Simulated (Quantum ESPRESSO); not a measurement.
# Bands by layer and vacuum level of monolayer SnO, part 7 of 10

Wanted: the bands by layer, the work function or ionisation potential, and valence spectra of monolayer SnO.

Quantum ESPRESSO 7.5; DFT, PBE, plane waves, ultrasoft GBRV pseudopotentials, scalar-relativistic (the session's first sound run).

So far. Step 2 (The crystal that the slab is cut from: self-consistent …): The run ends at a pressure of 4.91 GPa, with forces up to 0.55 eV/Å.

## Step 8: Projected DOS and spectra (continued)

Maxima picked by a test of local sharpness, so broad peaks and shoulders can be missing; peaks within 0.45 eV of a curve's cut are left out. Valence peaks, by row:

```
photon energy (eV)  binding energy (eV)  height (% of the maximum within 13 eV)  main shell  its share (%)
              21.2                6.822                                   50.35        O 2p          98.69
              21.2                4.472                                   86.28        O 2p          92.74
              21.2                3.922                                   93.74        O 2p          93.06
              21.2                2.522                                   78.47        O 2p          96.55
              21.2                1.522                                     100        O 2p          94.96
              21.2               0.1221                                   57.99        O 2p          83.37
                60                20.17                                    2743       Sn 4d          99.75
                60                6.822                                   57.36        O 2p          86.89
                60                4.472                                   87.56        O 2p          91.66
                60                3.922                                    94.3        O 2p          92.79
                60                2.522                                   80.53        O 2p          94.36
                60                1.522                                     100        O 2p          95.25
                60               0.1221                                   53.47        O 2p           90.7
               400                20.17                                    4668       Sn 4d          99.19
               400                17.02                                   352.6        O 2s           55.2
               400                6.822                                   85.49       Sn 5s          43.14
               400                5.522                                   45.12        O 2p          38.15
               400                4.522                                   95.65        O 2p          61.04
               400                3.972                                     100        O 2p          63.34
               400                2.522                                   71.33        O 2p          77.69
               400                1.472                                      96        O 2p          72.19
               400               0.5221                                   73.37       Sn 5s           38.2
               400               0.1221                                   81.52        O 2p          43.38
              1487                20.17                                    5572       Sn 4d          99.49
              1487                17.12                                     336       Sn 4d          55.83
              1487                6.822                                   94.19       Sn 5s          78.28
              1487                5.572                                   44.88       Sn 5s          61.28
              1487                4.572                                   71.34       Sn 5s          31.18
              1487                4.022                                   72.03       Sn 5p          32.35
              1487               0.5221                                   96.43       Sn 5s          58.11
              1487               0.1221                                     100       Sn 5s          54.88
              9252                20.17                                   681.6       Sn 4d          98.82
              9252                17.07                                   64.29        O 2s          50.39
              9252                6.822                                     100       Sn 5s          96.72
              9252                5.572                                   39.64       Sn 5s          91.01
              9252                4.622                                   46.77       Sn 5s           63.6
              9252                4.022                                   46.87       Sn 5s          61.39
              9252               0.5221                                   94.39       Sn 5s          77.89
              9252               0.1721                                   95.31       Sn 5s          75.97
```

The intensity has structure finer than the step of the table below, so its rows give means over 1 eV, whole bins alone (the curve runs from -20.9 to 1.40 eV). Peaks (eV: height): O K -6.8: 52.8, -3.9: 91.7, -1.5: 99.9, -0.1: 52.2; O K, E along x -6.9: 52.3, -4.6: 83.1, -1.5: 141; O K, E along y -6.9: 52.3, -4.6: 83.1, -1.5: 141; O K, E along z -6.8: 54.9, -3.9: 146, -0.1: 123.

Shapes are the site's partial DOS without matrix elements, which overweights lines from ligand s bands. Table of intensity by emission energy less the core level's binding energy, zero at the valence-band maximum; means over each step; values in % of the unpolarised maximum:

| emission energy less the core level's binding energy (eV) | O K | O K, E along x | O K, E along y | O K, E along z |
| --- | --- | --- | --- | --- |
| -20 | 1.30 | 1.37 | 1.37 | 1.15 |
| -19 | 0.371 | 0.412 | 0.412 | 0.289 |
| -18 | 0.418 | 0.547 | 0.547 | 0.160 |
| -17 | 0.472 | 0.631 | 0.631 | 0.155 |
| -16 | 0.259 | 0.309 | 0.309 | 0.157 |
| -15 | 0.203 | 0.216 | 0.216 | 0.176 |
| -14 | 0.228 | 0.237 | 0.237 | 0.210 |
| -13 | 0.280 | 0.289 | 0.289 | 0.261 |
| -12 | 0.363 | 0.376 | 0.376 | 0.339 |
| -11 | 0.504 | 0.524 | 0.524 | 0.463 |
| -10 | 0.772 | 0.814 | 0.814 | 0.689 |
| -9 | 1.45 | 1.57 | 1.57 | 1.21 |
| -8 | 6.25 | 7.58 | 7.58 | 3.58 |
| -7 | 40.5 | 43.2 | 43.2 | 35.1 |
| -6 | 27.3 | 31.3 | 31.3 | 19.5 |
| -5 | 48.3 | 51.3 | 51.3 | 42.3 |
| -4 | 85.6 | 66.1 | 66.1 | 125 |
| -3 | 75.9 | 61.7 | 61.7 | 104 |
| -2 | 86.2 | 105 | 105 | 49.2 |
| -1 | 67.7 | 91.2 | 91.2 | 20.8 |
| 0 | 33.5 | 14.6 | 14.6 | 71.3 |

The spectra weight each projected shell by its atomic cross section (Dirac–Hartree–Slater) and angular factor, for unpolarised light with the analyser at 60° from the beam. Broadening, on top of any smearing of the DOS itself: a Gaussian of 0.3 eV and a Lorentzian of 0.2 eV plus 0.03 times the binding energy (full widths). Each atom is damped by exp[−depth/(λ cos θ)], θ = 0° from the normal, λ from the universal curve. Curves are cut 10 eV under the photon energy, above any shell that the free atom's threshold puts out of reach, or at the lower edge of the window: 11.2 eV at 21.2 eV, 20.9 eV at 60 eV, 20.9 eV at 400 eV, 20.9 eV at 1486.7 eV and 20.9 eV at 9251.7 eV. Dipole terms alone, which is rough above 3 keV; no background, satellites or final-state effects.

How the area divides among the shells (%):

```
shell  21.2 eV  60 eV  400 eV  1486.7 eV  9251.7 eV
Sn 4d      0.0   86.1    84.8       89.4       62.9
Sn 5s      0.1    0.2     1.8        3.2       24.1
Sn 5p      6.2    0.1     0.8        1.7        6.3
 O 2s      0.0    1.9     7.6        4.9        6.5
 O 2p     93.7   11.7     5.0        0.9        0.2
```

Measured cost of this study's runs, whether or not they are used above (PBE, SnO, 4 atoms, k-mesh 8×8×1, cutoff 544.2 eV), all on 8 MPI ranks of Arm Neoverse V2, shared host:

| program | run | wall time |
| --- | --- | --- |
| Quantum ESPRESSO's pw.x | SCF | 19 s |
| Quantum ESPRESSO's projwfc.x | projections | 0.92 s |

Each time is that of one step. Some steps read the files of earlier runs, which need not all be listed here.

(Part 7 of 10 ends here.)

[Logs are printed without paths, hosts, clocks, repeated set-up lines and the standing remarks that a program may print on its own settings, such as how far it seeks lower states.]

[Hosts, paths, dates, database ids (printed as entryN), source tags and the programs' standing remarks are cut or masked in the printed files.]

[Maps of the electrostatic potential energy from the unnamed code leave out the sawtooth potential of an applied field or a dipole correction, so their vacuum need not be flat; work functions include it.]
